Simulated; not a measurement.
**Preparing Ge3N4 (P6_3/m) as a host crystal**

Aim: the runs on the perfect crystal Ge3N4 (P6_3/m) that a defect calculation needs first.

Calculated with an electronic-structure code; plane-wave PAW DFT, PBEsol; relaxation of the host's cell and atoms, in the first sound run; inputs show where later runs differ.

### 1. The starting structure

It takes space group P6_3/m (No. 176, hexagonal). The conventional cell has a = 8.051 Å, b = 8.051 Å, c = 3.084 Å, α = 90.00°, β = 90.00°, γ = 120.00°. Nearest to Ge lie 4 N at 1.83 to 1.85 Å. Nearest to N lie 3 Ge at 1.83 Å. N has 3 Ge at 1.84 to 1.85 Å nearest. Farther neighbours and most contacts between anions are not listed.

Coordinates:

```
Ge N
1.0
     8.05093    0.00000    0.00000
    -4.02547    6.97231    0.00000
     0.00000    0.00000    3.08352
Ge N
6 8
Direct
  0.82915 0.23548 0.75000
  0.59366 0.82915 0.25000
  0.23548 0.40634 0.25000
  0.76452 0.59366 0.75000
  0.40634 0.17085 0.75000
  0.17085 0.76452 0.25000
  0.66667 0.33333 0.75000
  0.33333 0.66667 0.25000
  0.66963 0.97272 0.75000
  0.69691 0.66963 0.25000
  0.97272 0.30309 0.25000
  0.02728 0.69691 0.75000
  0.33037 0.02728 0.25000
  0.30309 0.33037 0.75000
```

### 2. Host cell relaxation

Lattice and positions are set free, within the symmetry that the program keeps.

cell/input.yaml reads:

```yaml
crystal:
  lattice:
    - [8.0509315, 0.0, 0.0]
    - [-4.0254657, 6.9723112, 0.0]
    - [0.0, 0.0, 3.0835214]
  atoms:
    - { symbol: Ge, position: [0.8291483, 0.2354845, 0.75] }
    - { symbol: Ge, position: [0.5936638, 0.8291483, 0.25] }
    - { symbol: Ge, position: [0.2354845, 0.4063362, 0.25] }
    - { symbol: Ge, position: [0.7645155, 0.5936638, 0.75] }
    - { symbol: Ge, position: [0.4063362, 0.1708517, 0.75] }
    - { symbol: Ge, position: [0.1708517, 0.7645155, 0.25] }
    - { symbol: "N", position: [0.66666667, 0.33333333, 0.75] }
    - { symbol: "N", position: [0.33333333, 0.66666667, 0.25] }
    - { symbol: "N", position: [0.6696316, 0.97271698, 0.75] }
    - { symbol: "N", position: [0.69691462, 0.6696316, 0.25] }
    - { symbol: "N", position: [0.97271698, 0.30308538, 0.25] }
    - { symbol: "N", position: [0.02728302, 0.69691462, 0.75] }
    - { symbol: "N", position: [0.3303684, 0.02728302, 0.25] }
    - { symbol: "N", position: [0.30308538, 0.3303684, 0.75] }
basis:
  ecutwfc: 420
  xc_grid: 2
hamiltonian:
  xc: pbesol
kpoints:
  mp_grid: { grid: [4, 4, 9] }
scf:
  occupations: { method: fixed }
  max_iter: 100
relax:
  f_tol: 0.005
  max_steps: 60
  cell: {}
output:
  forces: true
  stress: true
checkpoint:
  write: "../cell.run"
  compress: false
  write_wavefunctions: false
  write_every: 100000
```

Command:

```console
dft run input.yaml --threads 4 --pin off --max-ram 6594MiB --backend cpu --events-out ev --progress --plain --runs-dir out
```

Numbers of over 12 decimals in the logs are rounded to 6 here.

Log:

```text
[... repeated set-up lines and file paths are left out, and long positions are rounded to six places ...]
Engine: dft, aarch64-unknown-linux-gnu
Pseudopotentials: kind: paw
Pseudopotential: Ge, paw, valence charge 14, recommended cutoff 420 eV (normal), Ge.paw
Pseudopotential: N, paw, valence charge 5, recommended cutoff 420 eV (normal), N.paw
Functional definition: PBEsol
  exchange = pbesol_x
  correlation = pbesol_c
Crystal: 14 atoms, lattice volume = 173.089 Å³
Basis set: ecut = 420 eV, 3377 PW (Γ), exchange–correlation on 108×108×48 points (8 copies of the dense FFT grid, shifted against one another)
Bands: 76, of which v1, the nominal top of the filled ones, is band 62 counted from 1 (61 counted from 0)
Symmetry: 12 space group operations
Space group: P63/m (ITA 176), of the structure as read, at distance tolerance 5.6e-5 Å
k-points: 20 of 144
Non-local potential: Ge, projectors of the file, l = 0: 2, l = 1: 2, l = 2: 3, l = 3: 1
Non-local potential: N, projectors of the file, l = 0: 2, l = 1: 2, l = 2: 1
PAW form: soft (Blöchl's): semilocal exchange-correlation on the pseudo side does not see the compensation charge
PAW frozen core: Ge, regenerated for the run's functional, and the local potential with it (the file was generated under x = pbe(κ = 0.804, μ = 0.219515), c = pbe(β = 0.066725))
PAW frozen core: N, regenerated for the run's functional, and the local potential with it (the file was generated under x = pbe(κ = 0.804, μ = 0.219515), c = pbe(β = 0.066725))
PAW one-centre angular grid: Ge, 590 points (default); XC on 64 Gauss nodes
PAW one-centre angular grid: N, 110 points (default); XC on 64 Gauss nodes
Initial density: superposition of atomic densities (neutral atoms: chi_scale 0, normalization atom), corrected by the library's trained network
Initial wavefunctions: pseudopotential atomic-orbital guess
Functional: x = pbesol(κ = 0.804, μ = 0.123457), c = pbesol(β = 0.046)
SCF iter   1: F=—  HF=-28550.984616 eV  |F-HF|=—  |Δ(HF+E_count)|=         —  Δρ=1.02e-2  dr2=1.74e-1  ethr=1.77e-3  ⟨swp⟩=4.8  Hψ=5029  notcnv=0  defer=215
preconditioner: auto → Resta (q_TF=auto, 2.581 Å⁻¹)  ε∞=3.2  [insulator: Δε(μ)=2.088 eV  Ē_g=21.348 eV  n_scr=56 (ndim 8)  ℏωp=31.4 eV  f_vac=0.076  ε∞_Penn≈3.2]
SCF iter   2: F=—  HF=-28550.931322 eV  |F-HF|=—  |Δ(HF+E_count)|=   5.33e-2  Δρ=1.54e-3  dr2=4.17e-3  ethr=1.40e-4  ⟨swp⟩=2.0  Hψ=2203  notcnv=0  defer=237
SCF iter   3: F=—  HF=-28550.930839 eV  |F-HF|=—  |Δ(HF+E_count)|=   4.83e-4  Δρ=7.33e-4  dr2=9.88e-4  ethr=3.36e-6  ⟨swp⟩=3.0  Hψ=2648  notcnv=0  defer=217
automatic band count: iteration 3 solves 75 bands in place of 76: the levels show a gap, and the empty bands left out lie too high to hold charge; the band table lists the bands solved (type scf.n_extra_bands for more)
SCF iter   4: F=—  HF=-28550.930932 eV  |F-HF|=—  |Δ(HF+E_count)|=   9.28e-5  Δρ=2.86e-4  dr2=1.42e-4  ethr=7.97e-7  ⟨swp⟩=2.0  Hψ=1874  notcnv=0  defer=217
SCF iter   5: F=—  HF=-28550.930919 eV  |F-HF|=—  |Δ(HF+E_count)|=   1.37e-5  Δρ=7.89e-5  dr2=1.09e-5  ethr=1.14e-7  ⟨swp⟩=2.0  Hψ=2604  notcnv=0  defer=161
SCF iter   6: F=—  HF=-28550.930970 eV  |F-HF|=—  |Δ(HF+E_count)|=   5.15e-5  Δρ=4.59e-5  dr2=3.98e-6  ethr=8.79e-9  ⟨swp⟩=2.0  Hψ=2018  notcnv=0  defer=143
SCF iter   7: F=—  HF=-28550.930970 eV  |F-HF|=—  |Δ(HF+E_count)|=   1.13e-8  Δρ=9.88e-6  dr2=2.34e-7  ethr=3.21e-9  ⟨swp⟩=3.0  Hψ=2588  notcnv=0  defer=143
SCF iter   8: F=-28550.930971 eV  HF=-28550.930970 eV  |F-HF|=6.12e-8  |Δ(HF+E_count)|=   4.56e-7  Δρ=2.92e-6  dr2=2.94e-8  ethr=8.06e-11  ⟨swp⟩=4.5  Hψ=4725  notcnv=0
SCF 1 converged in 8 iterations: F = -28550.930971 eV  dr2 = 2.94e-8
  greatest PAW one-centre occupation: 0.999 electrons in one spin orbital (limit 2), on the Ge atom at site 4 (counted from 0), in its partial waves of l = 2
relax step   1: F+E_penalty+E_count = -28550.93097052 eV  Δ(F+E_penalty+E_count) = +0.000e0 eV  max|allowed force component| = 3.606e-2 eV/Å  Δτ_max = 0.0000 Å  P = +0.532 GPa  Ω = 173.089 Å³  (8 SCF iters, dr2 threshold 1.00e-7 eV, accepted)
[... the SCF cycles and remarks between the steps are left out from here to the last step ...]
relax step   2: F+E_penalty+E_count = -28550.93264164 eV  Δ(F+E_penalty+E_count) = -1.671e-3 eV  max|allowed force component| = 3.135e-2 eV/Å  Δτ_max = 0.0080 Å  P = +0.244 GPa  Ω = 173.234 Å³  energy of the carried Pulay correction = -4.231e-4 eV  (5 SCF iters, dr2 threshold 7.67e-7 eV, accepted)
relax step   3: F+E_penalty+E_count = -28550.93255578 eV  Δ(F+E_penalty+E_count) = +8.586e-5 eV  max|allowed force component| = 8.066e-3 eV/Å  Δτ_max = 0.0043 Å  P = -0.039 GPa  Ω = 173.430 Å³  energy of the carried Pulay correction = -9.994e-4 eV  (6 SCF iters, dr2 threshold 2.17e-7 eV, accepted)
relax step   4: F+E_penalty+E_count = -28550.93270652 eV  Δ(F+E_penalty+E_count) = -1.507e-4 eV  max|allowed force component| = 2.803e-3 eV/Å  Δτ_max = 0.0010 Å  P = -0.000 GPa  Ω = 173.385 Å³  energy of the carried Pulay correction = -8.662e-4 eV  (6 SCF iters, dr2 threshold 4.07e-9 eV, accepted)
Initial wavefunctions: pseudopotential atomic-orbital guess (no wavefunctions were taken with the density)
iter 1 solved again at ethr=1.21e-7 eV; its pass at ethr=3.10e-3 eV (dr2=1.51e-4 eV) is discarded
SCF iter   1: F=—  HF=-28550.933066 eV  |F-HF|=—  |Δ(HF+E_count)|=         —  Δρ=1.62e-4  dr2=1.06e-6  ethr=1.21e-7  ⟨swp⟩=3.0  Hψ=8298  notcnv=0  defer=237
SCF iter   2: F=—  HF=-28550.933589 eV  |F-HF|=—  |Δ(HF+E_count)|=   5.23e-4  Δρ=8.20e-5  dr2=2.62e-7  ethr=8.58e-10  ⟨swp⟩=3.0  Hψ=2788  notcnv=0  defer=231
SCF iter   3: F=—  HF=-28550.933767 eV  |F-HF|=—  |Δ(HF+E_count)|=   1.78e-4  Δρ=1.10e-5  dr2=3.07e-8  ethr=2.11e-10  ⟨swp⟩=4.0  Hψ=3273  notcnv=0  defer=233
SCF iter   4: F=—  HF=-28550.933770 eV  |F-HF|=—  |Δ(HF+E_count)|=   2.81e-6  Δρ=1.27e-6  dr2=9.07e-10  ethr=2.47e-11  ⟨swp⟩=2.0  Hψ=2596  notcnv=0  defer=233
SCF iter   5: F=—  HF=-28550.933770 eV  |F-HF|=—  |Δ(HF+E_count)|=   4.43e-8  Δρ=3.19e-7  dr2=3.68e-10  ethr=1.00e-12  ⟨swp⟩=5.0  Hψ=5078  notcnv=0
SCF iter   6: F=-28550.933770 eV  HF=-28550.933770 eV  |F-HF|=2.29e-10  |Δ(HF+E_count)|=   1.51e-9  Δρ=2.03e-7  dr2=1.35e-10  ethr=1.00e-12  ⟨swp⟩=3.0  Hψ=5204  notcnv=0
SCF 5 converged in 6 iterations: F = -28550.933770 eV  dr2 = 1.35e-10
relax step   5: F+E_penalty+E_count = -28550.93376994 eV  Δ(F+E_penalty+E_count) = -1.063e-3 eV  max|allowed force component| = 2.818e-3 eV/Å  Δτ_max = 0.0000 Å  P = +0.008 GPa  Ω = 173.385 Å³  stress off target by 1.74e-2 GPa  SCF on the basis re-selected at this cell (its energy is not comparable with the rows above)  (6 SCF iters)
basis re-selected at this cell: Δ(F+E_penalty+E_count) = -1.063e-3 eV, ΔP = +0.009 GPa vs the last step (what re-selecting the basis moved, of the pressure what is left beyond the Pulay correction that the steps carried, after the strain that the cell walked [...]
SCF converged after 6 iterations
Free energy (F): -28550.933770 eV
Harris-Foulkes:  -28550.933770 eV  (|F-HF|=2.29e-10)
Internal energy: -28550.933770 eV  (E = F + TS)
E sigma→0 (E₀):  -28550.933770 eV
Fermi energy:    8.740161 eV
--- Per-component energies (eV) ---
  E_band       = -821.132936
  E_kinetic    = 1723.017694
  E_local      = -16772.037340  (includes V_loc(G=0)·N_el)
  E_nonlocal   = 2919.564914
  E_hartree    = 7192.546273
  E_xc         = -922.424424
  E_vxc        = -993.140449  (∫ρ·V_xc dr)
  E_paw        = -12885.765411  (= ΣΔE_a)
  E_vpaw       = -2083.633031  (= ΣTr[D̂ρ^β])
  E_aug_tail   = 0.002240  (compensation charges beyond the density's cutoff)
  E_ewald      = -9811.570123
  E_core_change = 5.732408  (= ΣΔE_core)
  E_smearing   = -0.000000  (= −TS)
  E_closure    = 0.000000  (closes the sum)
  Σ components = -28550.933770   (vs F -28550.933770, Δ=0.00e0)
--- Forces (eV/Å), atoms counted from 1 ---
  atom   1  Ge    -0.00083199     0.00250547     0.00000000
  atom   2  Ge    -0.00258580     0.00053221     0.00000000
  atom   3  Ge     0.00175381     0.00197326    -0.00000000
  atom   4  Ge    -0.00175381    -0.00197326     0.00000000
  atom   5  Ge     0.00258580    -0.00053221    -0.00000000
  atom   6  Ge     0.00083199    -0.00250547    -0.00000000
  atom   7  N      0.00000000     0.00000000     0.00000000
  atom   8  N     -0.00000000    -0.00000000    -0.00000000
  atom   9  N      0.00093408    -0.00271439    -0.00000000
  atom  10  N      0.00281777    -0.00054826     0.00000000
  atom  11  N     -0.00188369    -0.00216613     0.00000000
  atom  12  N      0.00188369     0.00216613     0.00000000
  atom  13  N     -0.00093408     0.00271439     0.00000000
  atom  14  N     -0.00281777     0.00054826     0.00000000
  max |Σ_I F_I| component: 1.73e-18 eV/Å
--- Stress (GPa, compression-positive) ---
        0.017365       0.000000       0.000000
       -0.000000       0.017365       0.000000
        0.000000       0.000000      -0.010075
  P = ⅓ Tr σ = 0.0082 GPa (0.082 kbar)
--- Relaxed structure (4 steps of the walk, 4 accepted, 1 SCFs on fresh bases) ---
  F+E_penalty+E_count = -28550.93376994 eV   max|allowed force component| = 2.818e-3 eV/Å   (the final SCF, on the basis selected at the relaxed cell)
  cell:  # Å, volume = 173.3849 Å³
    - [8.056290, -2.888672697855848e-8, 0.0]
    - [-4.028145, 6.976952, 0.0]
    - [0.0, 0.0, 3.084683]
  atoms:
    - { symbol: Ge, position: [0.830603, 0.237195, 0.750000] }
    - { symbol: Ge, position: [0.593408, 0.830603, 0.250000] }
    - { symbol: Ge, position: [0.237195, 0.406592, 0.250000] }
    - { symbol: Ge, position: [0.762805, 0.593408, 0.750000] }
    - { symbol: Ge, position: [0.406592, 0.169397, 0.750000] }
    - { symbol: Ge, position: [0.169397, 0.762805, 0.250000] }
    - { symbol: N, position: [0.666667, 0.333333, 0.750000] }
    - { symbol: N, position: [0.333333, 0.666667, 0.250000] }
    - { symbol: N, position: [0.669623, 0.974247, 0.750000] }
    - { symbol: N, position: [0.695377, 0.669623, 0.250000] }
    - { symbol: N, position: [0.974247, 0.304623, 0.250000] }
    - { symbol: N, position: [0.025753, 0.695377, 0.750000] }
    - { symbol: N, position: [0.330377, 0.025753, 0.250000] }
    - { symbol: N, position: [0.304623, 0.330377, 0.750000] }
```

Elapsed: 20 s, on 4 threads of Arm Neoverse V1, shared host; peak memory 0.71 GiB; 78 s of CPU time.

Relaxation path:

```csv
step,energy less that of the first step (eV),largest force component (eV/Å),pressure (GPa),volume (Å³)
1,0.0000,0.0361,0.53,173.09
2,-0.0017,0.0314,0.24,173.23
3,-0.0016,0.0081,-0.04,173.43
4,-0.0017,0.0028,0.00,173.38
5*,-0.0028,0.0028,0.01,173.38
```

Relaxation steps marked * repeat the geometry before them on a plane-wave basis chosen anew for their cell, so energy and pressure can jump there.

The run keeps the 12 symmetry operations that it works with, so distortions that break them were not tested.

| conventional cell, symmetrised | before | after | change |
| --- | --- | --- | --- |
| a (Å) | 8.051 | 8.056 | +0.1 % |
| b (Å) | 8.051 | 8.056 | +0.1 % |
| c (Å) | 3.084 | 3.085 | +0.0 % |
| volume (Å³/atom) | 12.36 | 12.38 | +0.2 % |

The atoms that moved most (Å, as changes of fractional coordinates times the final cell):

```csv
atom,dx,dy,dz,length
Ge6,-0.005,-0.012,0.000,0.013
Ge5,0.008,-0.010,0.000,0.013
Ge1,0.005,0.012,0.000,0.013
Ge3,0.013,0.002,0.000,0.013
Ge4,-0.013,-0.002,0.000,0.013
Ge2,-0.008,0.010,0.000,0.013
N12,-0.006,-0.011,0.000,0.012
N13,0.006,-0.011,0.000,0.012
```

Final coordinates:

```xyz
14
Lattice="8.0563 0.0000 0.0000 -4.0281 6.9770 0.0000 0.0000 0.0000 3.0847" Properties=species:S:1:pos:R:3 pbc="T T T"
Ge    5.7361    1.6549    2.3135
Ge    1.4349    5.7951    0.7712
Ge    0.2731    2.8368    0.7712
Ge    3.7550    4.1402    2.3135
Ge    2.5933    1.1819    2.3135
Ge   -1.7080    5.3221    0.7712
N     4.0281    2.3257    2.3135
N     0.0000    4.6513    0.7712
N     1.4703    6.7973    2.3135
N     2.9048    4.6719    0.7712
N     6.6217    2.1253    0.7712
N    -2.5936    4.8516    2.3135
N     2.5579    0.1797    0.7712
N     1.1233    2.3050    2.3135
```

This step gave:

- pressure: 0.008218 GPa

The cell grew by 0.2 % in volume. First to last step the energy falls by 0.003 eV, across changes of basis; the largest move, 0.013 Å, is that of Ge6 and 5 other atoms alike.

(Continued in part 2 of 2.)

[Logs are printed without paths, hosts, clocks, repeated set-up lines and the standing remarks that a program may print on its own settings, such as how far it seeks lower states.]

[Hosts, paths, dates, database ids (printed as entryN), source tags and the programs' standing remarks are cut or masked in the printed files.]

[Runs of the host that timed out are not shown.]

[For some hosts the program warned that the k-mesh of the response run may be too coarse for force constants and the static dielectric constant; such warnings are not always shown.]

[The program warned that the k-mesh of a response run behind this text may be too coarse: force constants, and the static dielectric constant and all else formed from them, are not shown converged.]
